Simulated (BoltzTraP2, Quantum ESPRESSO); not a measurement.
# ZnS: band edges, effective masses and transport, part 5 of 5

Wanted: the gap, valleys, effective masses and constant-relaxation-time transport of ZnS.

Quantum ESPRESSO 7.5; DFT PBEsol, scalar-relativistic, plane waves, PseudoDojo norm-conserving pseudopotentials.

So far, gap on the ground-state mesh (eV): step 2 (a first look on a coarse mesh) 1.97; step 3 (ground state) 1.98. Also hole density-of-states mass at 300 K (m_e): step 6 (transport from the interpolated bands) 2.15.

The database entry behind the starting cell differs from later determinations by our own check (about 0.1 % short), so it need not match the best structure at ambient conditions.

### Step 7. BoltzTraP2

BoltzTraP2 reads the same dense bands, as an independent check.

This step: DFT PBEsol, scalar-relativistic, plane waves, PseudoDojo norm-conserving pseudopotentials; rigid bands, constant relaxation time (BoltzTraP2 26.3.1).

Launch:

```bash
btp2 -vv -n 8 interpolate -m 10 -e -0.2 -E 0.2 x.save
btp2 -vv -n 8 integrate interpolation.bt2 300:801:250
```

Numbers of over 12 decimals in the logs are rounded to 6 here.

The log of the run:

```text
[... loader messages cut ...]
INFO    │ successfully loaded a Quantum ESPRESSO calculation
INFO    │ Fermi energy: 0.264821
INFO    │ Number of independent second-order linear response tensors: 1
INFO    │ Nvalence (before BANDANA) = 26
INFO    │ BANDANA output
INFO    │ 10 0.068067 0.264821 True
INFO    │ 11 0.147196 0.264821 True
INFO    │ 12 0.163969 0.264821 True
INFO    │ 13 0.337427 0.467776 True
INFO    │ 14 0.410386 0.519627 True
INFO    │ Nvalence (after BANDANA chops off low and high lying bands) = 6.0
INFO    │ there are 328 irreducible k points in the input
INFO    │ 3280 irreducible k points have been requested
INFO    │ 48 unique rotations
INFO    │ 157440 total k points in the sphere
INFO    │ 3718 irreducible k points have been generated
INFO    │ the interpolation took 1.63 s
INFO    │ about to save the results to <dir>
INFO    │ saving the results took 0.182 s
INFO    │ successfully loaded a BT2 calculation
INFO    │ Fermi energy: 0.264821
INFO    │ sucessfully loaded interpolation.bt2
INFO    │ rebuilding the bands took 1.47 s
INFO    │ computing the DOS took 0.919 s
INFO    │ smoothing the DOS took 0.000652 s
INFO    │ Temperatures: [300. 550. 800.]
INFO    │ Fermi level from DFT: 0.264821
INFO    │ Refined Fermi level: 0.301134
INFO    │ Intrinsic chemical potential for each T: [0.30113367 0.30113367 0.30113367]
INFO    │ Chemical potentials: [0.09172811 0.09220295 0.0926778  0.09315264 0.09362748 0.09410233
INFO    │  ...
INFO    │ computing the FD moments took 0.245 s
INFO    │ trace output file: interpolation.trace
INFO    │ conductivity/seebeck output file: interpolation.condtens
INFO    │ Hall coefficient output file: interpolation.halltens
INFO    │ JSON output file: interpolation.btj
```

Elapsed: 7.9 s, on 8 threads of Arm Neoverse V2, shared host; peak memory 0.89 GiB; 10 s of CPU time.

Resolved: 1.6 or more steps of the interpolation mesh to the thermal or Fermi wavevector, and some 400 points in the thermal shell; interpolated between the rows of .condtens and .halltens to the stated doping; x, y and z agree. Transport, by row:

```
T (K)  doping (cm^-3, + holes)  mu - E_VBM (eV)  S x (uV/K)  sigma/tau x (1/(Ω m s))  kappa_e/tau x (W/(m K s))  R_H xyz, B along z (cm³/C)  resolved by the mesh
  300                 -1.00e21            3.143       -14.8                  5.65e19                    4.51e14                     -0.0054                   yes
  300                 -3.00e20            2.663       -11.8                  2.68e19                    1.85e14                       -0.02                   yes
  300                 -1.00e20            2.364       -27.8                  1.17e19                    8.19e13                     -0.0613                    no
  300                 -3.00e19            2.166         -52                  4.27e18                    2.81e13                      -0.203                    no
  300                 -1.00e19            2.068      -106.4                  1.50e18                    9.70e12                      -0.633                    no
  300                 -1.00e18            1.966      -261.3                  1.60e17                    9.07e11                        -6.3                    no
  300                  1.00e18           0.1128       600.3                  3.82e16                    2.04e11                        6.08                   yes
  300                  1.00e19           0.0523       402.6                  3.82e17                    2.05e12                       0.605                   yes
  300                  3.00e19           0.0218       309.3                  1.15e18                    6.21e12                         0.2                   yes
  300                  1.00e20          -0.0164       210.2                  3.82e18                    2.14e13                      0.0587                   yes
  300                  3.00e20          -0.0645       128.9                  1.13e19                    6.92e13                      0.0195                   yes
  300                  1.00e21          -0.1578        64.9                  3.65e19                    2.47e14                     0.00557                   yes
  550                 -1.00e21            3.127       -31.5                  5.79e19                    9.15e14                    -0.00538                   yes
  550                 -3.00e20            2.658       -27.3                  2.61e19                    3.43e14                     -0.0204                   yes
  550                 -1.00e20            2.357       -51.5                  1.14e19                    1.45e14                     -0.0621                   yes
  550                 -3.00e19            2.156       -94.8                  4.07e18                    4.74e13                      -0.208                    no
  550                 -1.00e19            2.047      -163.8                  1.45e18                    1.57e13                      -0.629                    no
  550                 -1.00e18            1.908      -344.1                  1.50e17                    1.56e12                       -6.34                   yes
  550                  1.00e18           0.2524       675.3                  3.74e16                    3.67e11                        5.82                   yes
  550                  1.00e19           0.1426       477.2                  3.74e17                    3.69e12                       0.581                   yes
  550                  3.00e19           0.0889       383.2                  1.12e18                    1.11e13                       0.193                   yes
  550                  1.00e20           0.0265       281.7                  3.72e18                    3.76e13                      0.0577                   yes
  550                  3.00e20          -0.0406       193.5                  1.11e19                    1.16e14                       0.019                   yes
  550                  1.00e21          -0.1472       110.3                  3.59e19                    4.12e14                     0.00553                   yes
  800                 -1.00e21            3.103       -51.8                  5.87e19                    1.47e15                    -0.00541                   yes
  800                 -3.00e20             2.65       -40.8                  2.57e19                    4.91e14                     -0.0206                   yes
  800                 -1.00e20            2.346       -72.7                  1.11e19                    1.98e14                     -0.0626                   yes
  800                 -3.00e19            2.137      -130.9                  3.90e18                    6.37e13                       -0.21                   yes
  800                 -1.00e19            2.015      -207.7                  1.38e18                    2.11e13                      -0.632                   yes
  800                 -1.00e18            1.833      -395.9                  1.42e17                    2.10e12                       -6.34                   yes
  800                  1.00e18           0.4075       723.1                  3.65e16                    5.23e11                        5.67                   yes
  800                  1.00e19           0.2481         525                  3.65e17                    5.26e12                       0.567                   yes
  800                  3.00e19           0.1711       430.7                  1.09e18                    1.58e13                       0.189                   yes
  800                  1.00e20           0.0837       328.4                  3.64e18                    5.32e13                      0.0565                   yes
  800                  3.00e20          -0.0044       237.7                  1.08e19                    1.63e14                      0.0187                   yes
  800                  1.00e21          -0.1292       147.2                  3.52e19                    5.66e14                     0.00547                   yes
```

Where its mesh resolves the carriers it lies within 4 µV/K of the own sums, in the mean over directions.

### Step 8. What came out

```yaml
gap: 1.976 eV, direct
valence_band_maximum: Γ
conduction_band_minimum: Γ
electron_masses_m: 0.162, 0.162, 0.162
hole_masses_along_100_from_the_top_branch_down_m: 0.686, 0.686, 0.176
hole_masses_along_111_from_the_top_branch_down_m: 1.48, 1.48, 0.138
seebeck_coefficient_at_300_k_n_type_1e19_cm_minus3_x_y_z: -102, -102, -102 µV/K
seebeck_coefficient_at_300_k_p_type_1e19_cm_minus3_x_y_z: 404, 404, 404 µV/K
```

What this shows: ZnS has a direct gap of 1.98 eV at this level, from Γ to Γ, with conductivity masses of 0.16 mₑ (from the curvature) for electrons and 0.74 mₑ (thermal average) for holes. The conduction valley is nearly isotropic. The valence top is 3-fold degenerate, so holes have several branches whose masses depend on direction. At 1e20 cm⁻³ and 300 K the power factor over τ is larger for holes, by a factor of 20; equal relaxation times are assumed, which favours heavy bands. BoltzTraP2 and the finer own interpolation differ by 1 µV/K in the median over 8 shared points, 4 at most. In a two-band k·p picture mₑ/m* = 1 + E_P/E_g, which gives a Kane energy of 10 eV: the mass scales with the gap, so a level that opens the gap makes the electrons heavier. Between 1e17 and 1e18 cm⁻³ the Seebeck coefficient of holes falls by 198 µV/K, the (k/e) ln 10 = 198 µV/K a decade of a non-degenerate gas. Semilocal functionals usually give gaps that are too small, and light masses that are too light along with them. Without spin–orbit coupling the valence top is threefold; the coupling would split off one band and change the heavy-hole masses.

Computed beside measured:

```
                  quantity  measured  PBEsol PseudoDojo norm-conserving, Quantum ESPRESSO
band gap (direct gap) (eV)      3.85                                      1.98 (-1.87 eV)
```

Measured values from arxiv:0911.5022 (2009).

Verdict: The band gap is off by -1.87 eV: a clear miss. Local and semilocal functionals usually give gaps below the measured ones. Zero-point and thermal motion shift the measured gap.

[Launcher and loader lines and one remark on files are left out of these logs.]

[Logs are printed without paths, hosts, clocks, repeated set-up lines and the standing remarks that a program may print on its own settings, such as how far it seeks lower states.]

[Hosts, paths, dates, database ids (printed as entryN), source tags and the programs' standing remarks are cut or masked in the printed files.]
